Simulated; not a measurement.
**Ba2ZrS4 (I4/mmm): from the cell to its phonons**

Task: relax Ba2ZrS4 (I4/mmm), then find its harmonic phonons.

Program: an electronic-structure code. Level of theory: DFT LDA, scalar-relativistic, plane waves, PAW; PAW set soft_1. Results are calculated unless marked as measured.

Most raw output is cut from this account.

## (1) Starting point

The structure is tetragonal, space group I4/mmm (No. 139). The conventional cell has a = 4.989 Å, b = 4.989 Å, c = 15.881 Å, α = 90.00°, β = 90.00°, γ = 90.00°. Nearest to Ba lie 9 S at 3.10 to 3.54 Å. Nearest to Zr lie 6 S at 2.49 to 2.58 Å. S has 2 Zr at 2.49 Å and 4 Ba at 3.36 Å nearest. S has 1 Zr at 2.58 Å and 5 Ba at 3.10 to 3.54 Å nearest. Farther neighbours and most contacts between anions are not listed.

## (2) Relaxation

The cell and atoms are relaxed, since residual forces and stress would shift the frequencies.

The input, input.yaml:

```yaml
crystal:
  lattice:
    - [-2.4945997684, 2.4945997684, 7.9403742526]
    - [2.4945997684, -2.4945997684, 7.9403742526]
    - [2.4945997684, 2.4945997684, -7.9403742526]
  atoms:
    - { symbol: Ba, position: [0.64183905, 0.64183905, 0.0] }
    - { symbol: Ba, position: [0.35816095, 0.35816095, 0.0] }
    - { symbol: Zr, position: [0.0, 0.0, 0.0] }
    - { symbol: S, position: [0.5, 0.0, 0.5] }
    - { symbol: S, position: [0.0, 0.5, 0.5] }
    - { symbol: S, position: [0.83734027, 0.83734027, 0.0] }
    - { symbol: S, position: [0.16265973, 0.16265973, 0.0] }
kpoints:
  mp_grid: { grid: [10, 10, 10] }
hamiltonian:
  xc: lda
  pseudopotentials: { kind: paw, paw: { folder: soft_1 }, xc_functional: pbe }
scf:
  occupations: { method: gaussian, width: 0.02 }
output:
  forces: true
  stress: true
  eigenvalues: true
relax:
  adjacent_minimum: "off"
  f_tol: 0.005
  max_steps: 80
  cell: { stress_tol: 0.05 }
```

The run is started by

```
> dft run input.yaml --threads 4 --pin off --max-ram 8192MiB --backend cpu --events-out ev --progress --plain --runs-dir out
```

Run time: 53 s. Hardware: 4 threads of Arm Neoverse V1, shared host; peak memory 0.95 GiB.

The steps of the relaxation:

```
step  energy less that of the first step (eV)  largest force component (eV/Å)  pressure (GPa)  volume (Å³)
   1                                   0.0000                          0.0969           -4.13       197.65
   2                                  -0.1590                          0.0288            1.93       179.04
   3                                  -0.1875                          0.0109           -0.23       184.70
   4                                  -0.1881                          0.0027           -0.01       184.08
  5*                                  -0.1862                          0.0026           -0.01       184.08
```

Relaxation steps marked * repeat the geometry before them on a plane-wave basis chosen anew for their cell, so energy and pressure can jump there.

Forces are held to the 16 operations that the run works with; a distortion that breaks them can't arise in this run.

```
conventional cell, symmetrised  before   after  change
                         a (Å)   4.989   4.883  -2.1 %
                         b (Å)   4.989   4.883  -2.1 %
                         c (Å)  15.881  15.438  -2.8 %
              volume (Å³/atom)   28.24   26.30  -6.9 %
```

The atoms that moved most (Å, as changes of fractional coordinates times the final cell):

```
atom     dx     dy      dz  length
  S7  0.000  0.000   0.031   0.031
  S6  0.000  0.000  -0.031   0.031
 Ba1  0.000  0.000  -0.015   0.015
 Ba2  0.000  0.000   0.015   0.015
```

This step gave:

```yaml
pressure: -0.007998 GPa
gap_on_the_k_mesh: 0.3902 eV
volume_per_atom: 26.30 Å³
direct_gap_on_mesh: 0.4706 eV
```

In this step the volume went from 28.24 to 26.30 Å³/atom.

## (3) Tight relaxation

Phonons need a cell at rest on their own settings, so the relaxation is repeated with tight tolerances on forces and stress on the k mesh and occupations of the first response run.

input.yaml, the sections that differ from step 2:

```yaml
crystal:
  lattice:
    - [-2.441699161, 2.441699161, 7.7191107662]
    - [2.441699161, -2.441699161, 7.7191107662]
    - [2.441699161, 2.441699161, -7.7191107662]
  atoms:
    - { symbol: Ba, position: [0.6408567053, 0.6408567053, 0.0] }
    - { symbol: Ba, position: [0.3591432947, 0.3591432947, 0.0] }
    - { symbol: Zr, position: [0.0, 0.0, 0.0] }
    - { symbol: S, position: [0.5, 0.0, 0.5] }
    - { symbol: S, position: [0.0, 0.5, 0.5] }
    - { symbol: S, position: [0.8353464131, 0.8353464131, 0.0] }
    - { symbol: S, position: [0.1646535869, 0.1646535869, 0.0] }
scf:
  occupations: { method: fixed }
relax:
  adjacent_minimum: "off"
  f_tol: 0.001
  max_steps: 60
  cell: { stress_tol: 0.01 }
# kpoints, hamiltonian, output: as in step 2
```

Run time: 40 s. Hardware: 4 threads; peak memory 0.9 GiB; 2.6 min of CPU time.

Little changed from the start: no atom moved by 0.005 Å and no cell edge by 0.1 %.

This step gave:

```yaml
pressure: 0.001514 GPa
gap_on_the_k_mesh: 0.3888 eV
volume_per_atom: 26.29 Å³
direct_gap_on_mesh: 0.4694 eV
```

The largest force component left is 0.25 meV/Å and the pressure is 0.002 GPa, within the tolerances set. The cell now holds 26.29 Å³/atom.

## (4) Linear response at the zone centre

The zone centre is the only wavevector solved here; it holds the modes that light can see, as far as symmetry allows. No field response is asked.

input.yaml, the sections that differ from step 3:

```yaml
crystal:
  lattice:
    - [-2.441786744, 2.441786744, 7.7171645751]
    - [2.441786744, -2.441786744, 7.7171645751]
    - [2.441786744, 2.441786744, -7.7171645751]
  atoms:
    - { symbol: Ba, position: [0.6408388511, 0.6408388511, 0.0] }
    - { symbol: Ba, position: [0.3591611489, 0.3591611489, 0.0] }
    - { symbol: Zr, position: [0.0, 0.0, 0.0] }
    - { symbol: S, position: [0.5, 0.0, 0.5] }
    - { symbol: S, position: [0.0, 0.5, 0.5] }
    - { symbol: S, position: [0.835314695, 0.835314695, 0.0] }
    - { symbol: S, position: [0.164685305, 0.164685305, 0.0] }
output:
  eigenvalues: true
phonons:
  method: dfpt
# kpoints, hamiltonian, scf: as in step 3
# relax: removed
```

Elapsed: 7.6 min, on 4 threads; peak memory 3.8 GiB.

Numbers from this step:

| Property | Result |
| --- | --- |
| sum-rule residual before enforcement | 1.91e-5 eV/Å² |
| point group | 4/mmm |
| highest optical mode at the zone centre (no LO-TO term) | 388.8 cm⁻¹ |
| lowest optical zone-centre mode | 23.46 cm⁻¹ |

Without the LO-TO term. Patterns of degenerate modes are one choice out of their space. The modes at Γ (shares of kinetic energy by element, %):

```
mode  frequency (cm⁻¹)  symmetry  Ba %  Zr %  S %
   1               0.0  acoustic    56    18   26
   2               0.0  acoustic    56    18   26
   3               0.0  acoustic    56    18   26
   4              23.5        Eu    19     5   75
   5              23.5        Eu    19     5   75
   6              55.7        Eg    98     0    2
   7              55.7        Eg    98     0    2
   8              79.2        Eu     5    65   30
   9              79.2        Eu     5    65   30
  10             108.6        Eu    20     1   79
  11             108.6        Eu    20     1   79
  12             117.6       A1g   100     0    0
  13             122.0        Eg     2     0   98
  14             122.0        Eg     2     0   98
  15             131.3       A2u    43    34   23
  16             141.2       B2u     0     0  100
  17             163.3       A2u     0    40   60
  18             277.4       A2u     1     7   91
  19             320.7       A1g     0     0  100
  20             388.8        Eu     0    11   89
  21             388.8        Eu     0    11   89
```

Displacements in mode 4 (23.5 cm⁻¹), the largest set to 1:
```
Ba1  0.21 -0.27  0.00
Ba2  0.21 -0.27  0.00
Zr3 -0.19  0.25  0.00
S4   0.48  0.20  0.00
S5  -0.16 -0.62  0.00
S6  -0.78  1.00  0.00
S7  -0.78  1.00  0.00
```

Displacements in mode 10 (108.6 cm⁻¹), the largest set to 1:
```
Ba1 -0.03 -0.18  0.00
Ba2 -0.03 -0.18  0.00
Zr3  0.01  0.06  0.00
S4   0.19  0.25  0.00
S5   0.05  1.00  0.00
S6   0.01  0.06  0.00
S7   0.01  0.06  0.00
```

Before it was imposed, the acoustic sum rule was missed by 1.9e-5 eV/Å². Small misses are needed for a sound result but don't prove that mesh and cutoff are converged. The lowest optical mode is real, 23.5 cm⁻¹.

## (5) Outcome

```json
{
  "space group after relaxation (within 0.01 Å)": "I4/mmm",
  "volume per atom": "26.3 Å³",
  "gap on the k-mesh": "0.389 eV",
  "highest optical mode at the zone centre (no LO-TO term)": "389 cm⁻¹",
  "lowest optical zone-centre mode": "23.5 cm⁻¹",
  "imaginary modes at Γ (the only wavevector solved)": "none"
}
```

In words: The structure is stable against zone-centre distortions, since no mode there is imaginary; other wavevectors were not solved, so zone-boundary instabilities are untested. Without the field, the optical modes at Γ span 23 to 389 cm⁻¹. No dispersion was computed. The highest mode in this list at Γ, 388.8 cm⁻¹, is mostly motion of S (89 % of the kinetic energy). Spin-orbit coupling is left out, which can matter for the heavy elements here. The PAW files were made for PBE and serve the other functionals too. These are harmonic frequencies at zero temperature: anharmonic shifts, linewidths and thermal expansion are left out.

[Logs are printed without paths, hosts, clocks, repeated set-up lines and the standing remarks that a program may print on its own settings, such as how far it seeks lower states.]

[Hosts, paths, dates, database ids (printed as entryN), source tags and the programs' standing remarks are cut or masked in the printed files.]
